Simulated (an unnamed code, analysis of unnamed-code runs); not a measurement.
## Vibrations at H_i in AlAs (F-43m)

Which modes are local to H_i in AlAs (F-43m), and how do they shift with mass?

Method: plane-wave PAW DFT, PBE; finite-displacement force constants among the atoms nearest to a defect, the others at rest; PAW set soft_1, in the unnamed code.

### 1. The starting structure

The cell holds 55 atoms: 27 Al, 27 As and 1 H. Cell: a = 12.150 Å, b = 12.150 Å, c = 12.150 Å, α = 60.0°, β = 60.0°, γ = 60.0°. It derives from AlAs (space group F-43m). Nearest the centre at fractional (0.469, 0.469, 0.261): H55 at 0.63 Å, As28 at 0.89 Å, Al27 at 2.56 Å, Al33 at 2.57 Å, Al45 at 2.57 Å, As26 at 2.99 Å, As32 at 3.00 Å, As44 at 3.00 Å. The cell carries charge +1.

The cell's shortest repeat is 12.2 Å.

### 2. Vibrational modes, charge +1

Displacing only the atoms next to the defect is far cheaper than the whole cell and serves for modes that stay there; each atom costs up to six self-consistent solves.

The 5 atoms nearest to the defect's light atom are displaced in turn, the others stay at rest.

Input file phon.qp1/input.yaml:

```yaml
crystal:
  lattice:
    - [0.0, 8.59147359, 8.59147359]
    - [8.59147359, 0.0, 8.59147359]
    - [8.59147359, 8.59147359, 0.0]
  atoms:
    - { symbol: Al, position: [-0.00156795175, -0.00159968254, 0.00491209516] }
    - { symbol: As, position: [0.0831010961, 0.08299746917, 0.08534983416] }
    - { symbol: Al, position: [-9.002377e-05, -0.0001626266, 0.33590516391] }
    - { symbol: As, position: [0.08262958703, 0.08252173136, 0.41980330543] }
    - { symbol: Al, position: [-0.00062830994, -0.00071482011, 0.66954080706] }
    - { symbol: As, position: [0.08121920557, 0.08116038913, 0.75513626892] }
    - { symbol: Al, position: [0.00307443171, 0.33163283854, 0.00113806167] }
    - { symbol: As, position: [0.08310894288, 0.41604205369, 0.08534282641] }
    - { symbol: Al, position: [-9.179235e-05, 0.33182568649, 0.33589901007] }
    - { symbol: As, position: [0.08053504859, 0.41573877185, 0.42079898103] }
    - { symbol: Al, position: [-0.00159248434, 0.32931792342, 0.66943562788] }
    - { symbol: As, position: [0.08089240086, 0.41905870182, 0.74847775193] }
    - { symbol: Al, position: [-0.00158028255, 0.6657499935, 0.00490908487] }
    - { symbol: As, position: [0.08170962626, 0.74883433367, 0.08809338267] }
    - { symbol: Al, position: [-0.00167927442, 0.66600053066, 0.33717012299] }
    - { symbol: As, position: [0.08057446197, 0.75040468108, 0.42076565163] }
    - { symbol: Al, position: [-0.00157651242, 0.67033158643, 0.66940424744] }
    - { symbol: As, position: [0.08121557167, 0.74996641937, 0.75513304809] }
    - { symbol: Al, position: [0.33173186743, 0.00295557434, 0.00116683238] }
    - { symbol: As, position: [0.41613873979, 0.08299383693, 0.08536957884] }
    - { symbol: Al, position: [0.33194232496, -0.00017717806, 0.33589614198] }
    - { symbol: As, position: [0.4157678519, 0.0804906449, 0.42083139051] }
    - { symbol: Al, position: [0.32939352222, -0.00167522798, 0.66945371432] }
    - { symbol: As, position: [0.41916556418, 0.08069923745, 0.74857628901] }
    - { symbol: Al, position: [0.33174263692, 0.33162268603, 0.00126394915] }
    - { symbol: As, position: [0.41493194754, 0.4148878186, 0.08067194916] }
    - { symbol: Al, position: [0.32830605921, 0.32823950471, 0.32958838014] }
    - { symbol: As, position: [0.43913361381, 0.4390248144, 0.35025338975] }
    - { symbol: Al, position: [0.31729591303, 0.31712018968, 0.71593614057] }
    - { symbol: As, position: [0.419145112, 0.41902113214, 0.7486088962] }
    - { symbol: Al, position: [0.33072179233, 0.66649721516, 0.00380025685] }
    - { symbol: As, position: [0.41491066744, 0.75710347376, 0.08061876662] }
    - { symbol: Al, position: [0.32834482536, 0.68134394493, 0.32954656812] }
    - { symbol: As, position: [0.41578355349, 0.75040014083, 0.42080091152] }
    - { symbol: Al, position: [0.3293919171, 0.67029515277, 0.6694238362] }
    - { symbol: As, position: [0.41563937859, 0.74874740582, 0.75429800076] }
    - { symbol: Al, position: [0.66583535668, -0.00165898884, 0.00498606953] }
    - { symbol: As, position: [0.74887021264, 0.08169532352, 0.08815826599] }
    - { symbol: Al, position: [0.66602036559, -0.0017238065, 0.33723259297] }
    - { symbol: As, position: [0.75048568584, 0.08047869296, 0.420828694] }
    - { symbol: Al, position: [0.67043778339, -0.001691962, 0.66946815466] }
    - { symbol: As, position: [0.75007816903, 0.08110040923, 0.75520300933] }
    - { symbol: Al, position: [0.66656838081, 0.33070586775, 0.00379347414] }
    - { symbol: As, position: [0.75718093133, 0.41485294293, 0.08064731906] }
    - { symbol: Al, position: [0.6814530547, 0.32822342589, 0.32957500136] }
    - { symbol: As, position: [0.75048424335, 0.41569381414, 0.42081824781] }
    - { symbol: Al, position: [0.67041957066, 0.32927152119, 0.66945974889] }
    - { symbol: As, position: [0.74883780824, 0.41561663364, 0.75428031422] }
    - { symbol: Al, position: [0.66654760047, 0.66647484952, 0.00378205414] }
    - { symbol: As, position: [0.74887118172, 0.74878417617, 0.08815798252] }
    - { symbol: Al, position: [0.66603715208, 0.66596652841, 0.33722825786] }
    - { symbol: As, position: [0.74880521613, 0.74877178304, 0.42114443451] }
    - { symbol: Al, position: [0.66574225817, 0.66572739428, 0.67028235859] }
    - { symbol: As, position: [0.74885583972, 0.74873472959, 0.75426716715] }
    - { symbol: H, position: [0.49029025201, 0.4899536395, 0.19721441652] }
  host:
    repeats: [3, 3, 3]
    atoms:
      - { symbol: Al, position: [0.0, 0.0, 0.0] }
      - { symbol: As, position: [0.25, 0.25, 0.25] }
total_charge: 1
basis:
  ecutwfc: 420
  xc_grid: 2
hamiltonian:
  xc: pbe
  pseudopotentials: { kind: paw, paw: { folder: soft_1 } }
kpoints:
  mp_grid: { grid: [1, 1, 1] }
scf:
  occupations: { method: fermi_dirac, width: 0.01 }
  max_iter: 60
output: {}
checkpoint:
  read: "../qp1.relax_smeared.run"
  write: "../phon.qp1.run"
  compress: false
  write_wavefunctions: false
  write_every: 100000
phonons:
  supercell: [1, 1, 1]
  displaced_sites: [25, 27, 31, 43, 54]
```

Command:

```
dft run input.yaml --threads 4 --pin off --max-ram 7536MiB --backend cpu --events-out ev --progress --plain --runs-dir out
```

Numbers of over 12 decimals in the logs are rounded to 6 here.

Log:

```text
[... repeated set-up lines and file paths are left out, and long positions are rounded to six places ...]
Engine: dft, aarch64-unknown-linux-gnu
Pseudopotentials: kind: paw
Pseudopotential: Al, paw, valence charge 3, recommended cutoff 420 eV (normal), soft_1/Al.paw
Pseudopotential: As, paw, valence charge 15, recommended cutoff 420 eV (normal), soft_1/As.paw
Pseudopotential: H, paw, valence charge 1, recommended cutoff 420 eV (normal), soft_1/H.paw
Functional definition: PBE
  parameter kappa = 0.804
  parameter beta = 0.066725
  exchange = pbe_x(kappa = kappa, mu = beta*pi^2/3)
  correlation = pbe_c(beta = beta)
Crystal: 55 atoms, lattice volume = 1268.332 Å³
Basis set: ecut = 420 eV, 24933 PW (Γ), exchange–correlation on 180×180×180 points (8 copies of the dense FFT grid, shifted against one another)
Bands: 298, of which v1, the nominal top of the filled ones, is band 243 counted from 1 (242 counted from 0)
Symmetry: 1 space group operations
k-points: 1
Non-local potential: Al, projectors of the file, l = 0: 2, l = 1: 2, l = 2: 1
Non-local potential: As, projectors of the file, l = 0: 2, l = 1: 2, l = 2: 3, l = 3: 1
Non-local potential: H, projectors of the file, l = 0: 2, l = 1: 1
PAW form: soft (Blöchl's): semilocal exchange-correlation on the pseudo side does not see the compensation charge
PAW one-centre angular grid: Al, 110 points (default); XC on 64 Gauss nodes
PAW one-centre angular grid: As, 590 points (default); XC on 64 Gauss nodes
PAW one-centre angular grid: H, 110 points (default); XC on 64 Gauss nodes
Initial density: read from a saved state, or passed on in memory by an earlier SCF of this step, an earlier step, the calling program or the single point that the run made first
Stability of the state it starts from, as read at its close in the unpolarized treatment: not read negative (Ritz values of 1 − χ₀K, real part plus size of imaginary part, from 1.0 to 1.1, by its mixing steps under no symmetry)
Initial wavefunctions: those read from a saved state, or passed on in memory by an earlier step or the calling program
Functional: x = pbe(κ = 0.804, μ = 0.219515), c = pbe(β = 0.066725)
iter 1 solved again at ethr=3.77e-12 eV; its pass at ethr=3.10e-3 eV (dr2=1.83e-8 eV) is discarded
SCF iter   1: F=—  HF=-145664.593481 eV  |F-HF|=—  |Δ(HF+E_count)|=         —  Δρ=1.01e-6  dr2=1.83e-8  ethr=3.77e-12  ⟨swp⟩=2.0  Hψ=830  notcnv=0
preconditioner: auto → Resta (q_TF=auto, 2.325 Å⁻¹)  ε∞=4.7  [insulator: Δε(μ)=1.416 eV  Ē_g=7.932 eV  σ=0.010 eV  W_gap=1.00  n_scr=282 (ndim 8)  ℏωp=15.3 eV  f_vac=0.021  D(μ)=0.00/eV (n_scr^D=0)  ε∞_Penn≈4.7]
SCF iter   2: F=—  HF=-145664.593481 eV  |F-HF|=—  |Δ(HF+E_count)|=   1.14e-8  Δρ=6.66e-7  dr2=8.31e-9  ethr=3.77e-12  ⟨swp⟩=2.0  Hψ=337  notcnv=0
SCF iter   3: F=—  HF=-145664.593481 eV  |F-HF|=—  |Δ(HF+E_count)|=   1.17e-8  Δρ=2.03e-7  dr2=9.74e-10  ethr=1.71e-12  ⟨swp⟩=2.0  Hψ=541  notcnv=0
SCF iter   4: F=—  HF=-145664.593481 eV  |F-HF|=—  |Δ(HF+E_count)|=  9.60e-10  Δρ=8.13e-8  dr2=1.19e-10  ethr=1.00e-12  ⟨swp⟩=2.0  Hψ=523  notcnv=0
SCF iter   5: F=-145664.593481 eV  HF=-145664.593481 eV  |F-HF|=2.91e-11  |Δ(HF+E_count)|=  1.16e-10  Δρ=2.27e-8  dr2=7.78e-12  ethr=1.00e-12  ⟨swp⟩=4.0  Hψ=1028  notcnv=0
SCF 1 converged in 5 iterations: F = -145664.593481 eV  dr2 = 7.78e-12
[...]
SCF 2 converged in 8 iterations: F = -145664.593440 eV  dr2 = 1.62e-12
[...]
SCF 3 converged in 4 iterations: F = -145664.593457 eV  dr2 = 5.21e-12
[...]
SCF 4 converged in 8 iterations: F = -145664.593462 eV  dr2 = 1.61e-12
[...]
SCF 5 converged in 4 iterations: F = -145664.593438 eV  dr2 = 5.28e-12
[...]
SCF 6 converged in 8 iterations: F = -145664.593443 eV  dr2 = 1.52e-12
[...]
SCF 7 converged in 4 iterations: F = -145664.593457 eV  dr2 = 5.16e-12
[...]
SCF 8 converged in 8 iterations: F = -145664.593451 eV  dr2 = 1.60e-12
[...]
SCF 9 converged in 4 iterations: F = -145664.593449 eV  dr2 = 5.28e-12
[...]
SCF 10 converged in 8 iterations: F = -145664.593456 eV  dr2 = 1.60e-12
[...]
SCF 11 converged in 4 iterations: F = -145664.593444 eV  dr2 = 5.20e-12
[...]
SCF 12 converged in 8 iterations: F = -145664.593450 eV  dr2 = 1.42e-12
[...]
SCF 13 converged in 4 iterations: F = -145664.593447 eV  dr2 = 5.14e-12
[...]
SCF 14 converged in 8 iterations: F = -145664.593428 eV  dr2 = 3.55e-12
[...]
SCF 27 converged in 4 iterations: F = -145664.593447 eV  dr2 = 5.06e-12
[...]
SCF 28 converged in 8 iterations: F = -145664.593445 eV  dr2 = 1.66e-12
[...]
SCF 29 converged in 4 iterations: F = -145664.593452 eV  dr2 = 5.01e-12
[...]
SCF 30 converged in 8 iterations: F = -145664.593446 eV  dr2 = 1.51e-12
[...]
SCF 31 converged in 4 iterations: F = -145664.593454 eV  dr2 = 5.13e-12
SCF converged after 5 iterations
Free energy (F): -145664.593481 eV
Harris-Foulkes:  -145664.593481 eV  (|F-HF|=2.91e-11)
Internal energy: -145664.593481 eV  (E = F + TS)
E sigma→0 (E₀):  -145664.593481 eV
Fermi energy:    6.540508 eV
--- Per-component energies (eV) ---
  E_band       = -7392.572348
  E_kinetic    = 3279.973296
  E_local      = -65272.876215  (includes V_loc(G=0)·N_el)
  E_nonlocal   = -10352.225780
  E_hartree    = 35436.276761
  E_xc         = -2921.219582
  E_vxc        = -2782.713002  (∫ρ·V_xc dr)
  E_paw        = -67043.608173  (= ΣΔE_a)
  E_vpaw       = -3137.282826  (= ΣTr[D̂ρ^β])
  E_aug_tail   = -0.001114  (compensation charges beyond the density's cutoff)
  E_ewald      = -38790.912674
  E_smearing   = -0.000000  (= −TS)
  E_closure    = 0.000000  (closes the sum)
  E_deformation_potential = 12.268912  (in the stress; not in F)
  Σ components = -145664.593481   (vs F -145664.593481, Δ=0.00e0)
--- Forces (eV/Å), atoms counted from 1 ---
  atom   1  Al    -0.00067755     0.00038750    -0.00171307
  atom   2  As     0.00107244    -0.00016251    -0.00098078
  [... 23 atoms left out ...]
  atom  26  As     0.00046064     0.00243810     0.00065572
  atom  27  Al     0.00010330    -0.00236787    -0.00058853
  atom  28  As    -0.00542832    -0.00501733     0.00898551
  [... 2 atoms left out ...]
  atom  31  Al    -0.00101322     0.00059029     0.00100550
  atom  32  As    -0.00329046     0.00466557    -0.00282655
  atom  33  Al    -0.00034801    -0.00211186    -0.00027098
  [... 9 atoms left out ...]
  atom  43  Al     0.00096433    -0.00201116     0.00040357
  atom  44  As     0.00119146    -0.00125777    -0.00142826
  atom  45  Al     0.00024053    -0.00024341     0.00033894
  [... 9 atoms left out ...]
  atom  55  H      0.00720024     0.00477260    -0.00643754
  max |Σ_I F_I| component: 6.58e-7 eV/Å
--- Band table (eV) ---
  k-point 0: bands = ["-28.8732", "-28.8169", "-28.8169", "-28.7514", [... 290 left out ...] "10.8122", "10.8490", "11.9442", "11.9812"]
--- Phonons: 30 displaced members + reference (amplitude 0.0025 Å, Σ member SCF iterations 183) ---
  symmetry images taken by strict's conditions (phonons.symmetry_images: auto; settled by no image being taken that strict refuses)
  force constants formed among 5 of 55 sites (As 25, As 27, As 31, As 43, H 54); the other 50 at rest. The modes move the named sites alone.
  the frequencies, the zero-point energy and the sums are of the block with the acoustic sum rule laid on its rows. Row sums over every site: 3.1e-4 eV/Å² at the most
  transpose residual: 2.9e-5 eV/Å²
  largest component of a force at the reference: 9.0e-3 eV/Å on a named site, 4.3e-3 eV/Å on a site at rest
  frequencies among the named sites at Γ of the cell (cm⁻¹): 85.95 176.49 180.40 180.45 184.82 184.83 185.59 185.64 190.88 201.63 201.67 210.49 590.98 591.38 2103.76
  unstable modes among the named sites: 0
  frequencies as built, with no sum rule (cm⁻¹): 85.95 176.49 180.40 180.45 184.82 184.83 185.59 185.64 190.88 201.63 201.67 210.49 590.99 591.39 2103.78
  zero-point energy: 0.338166 eV/cell   skipped modes (ω ≤ 0): 0
  not written: the harmonic force-constant file, the file of eigenvectors (these modes' are written with the force constants), the density of states and the dispersion, which are of every site
```

Wall time 3.9 min (4 threads of Arm Neoverse V2, shared host); peak memory 1.6 GiB.

In the SCF lines HF is the Harris–Foulkes energy and dr2 the Hartree energy of the density residual, in eV; the loop may stop once dr2 is under the threshold and the program's other checks hold. Hψ counts applications of the Hamiltonian.

Frequencies (cm⁻¹): 86, 176, 180, 180, 185, 185, 186, 186, 191, 202, 202, 210, 591, 591, 2104.

The highest modes, neighbours within 0.3 cm⁻¹ together, with the atoms that hold the largest share of the mass-weighted motion:

```
mode (cm⁻¹)  modes   mostly on  share
       2104      1         H55   0.99
        591      1         H55   1.00
        591      1         H55   1.00
        210      1  3 As atoms   0.99
        202      2  4 As atoms   1.00
        191      1  3 As atoms   1.00
        186      2  4 As atoms   1.00
        185      2  4 As atoms   1.00
```

Displacements in the mode at 2104 cm⁻¹, the longest set to 1:

```
atom      x      y     z
 H55  -0.58  -0.58  0.58
```

The same force constants with one atom's mass changed (harmonic; one of equivalent atoms and modes; a selection: the three modes with most weight on each atom were tried, and rows pass where the shift fits the atom's share). 0.113 u is the muon, whose zero-point motion makes the harmonic value poor.

```
atom  mass (u)  new mass (u)  mode (cm⁻¹)  with the new mass (cm⁻¹)  old over new
 H55     1.008         0.113         2104                      6236         0.337
 H55     1.008         0.113          591                      1762         0.336
 H55     1.008         2.014         2104                      1498         1.404
 H55     1.008         2.014          591                       419         1.412
 H55     1.008         3.016         2104                      1232         1.708
 H55     1.008         3.016          591                       343         1.726
```

### 3. Results

- atoms displaced: 5
- highest modes: 2104, 591, 591, 210 cm⁻¹
- highest mode lies on: H55, share 0.99

The highest mode among the displaced atoms lies at 2104 cm⁻¹, with a share of 0.99 on H55. More than 3 % above the host's highest zone-centre mode (382 cm⁻¹, from a linear-response run of the host's unit cell, which may be at another functional or a lower cutoff, so it is good to some per cent) lie 2104 cm⁻¹ (H55), 591 cm⁻¹ (H55), 591 cm⁻¹ (H55). A mode above the host's spectrum can't spread into the crystal, and holding atoms can only lower the highest mode, so that one is local unless the host has higher modes off the zone centre. In the relaxed cell the nearest neighbours of H55 are As28 at 1.52 Å, As44 at 2.66 Å and As26 at 2.66 Å. Deuterium moves the 2104 cm⁻¹ mode to 1498 cm⁻¹, a ratio of 1.404 against √2 = 1.414 for a hydrogen on a fixed wall. These values are harmonic: anharmonicity lowers a free stretch of hydrogen by some per cent, and for hydrogen in a short hydrogen bond or a bridge it is much larger. Limits: harmonic modes at zero temperature, the far atoms held, one cell of 55 atoms sampled at the zone centre, and PBE's own bond lengths, which move frequencies by a few per cent.

[Logs are printed without paths, hosts, clocks, repeated set-up lines and the standing remarks that a program may print on its own settings, such as how far it seeks lower states.]

[Hosts, paths, dates, database ids (printed as entryN), source tags and the programs' standing remarks are cut or masked in the printed files.]

[For some hosts the program warned that the k-mesh of the response run may be too coarse for force constants and the static dielectric constant; such warnings are not shown here.]
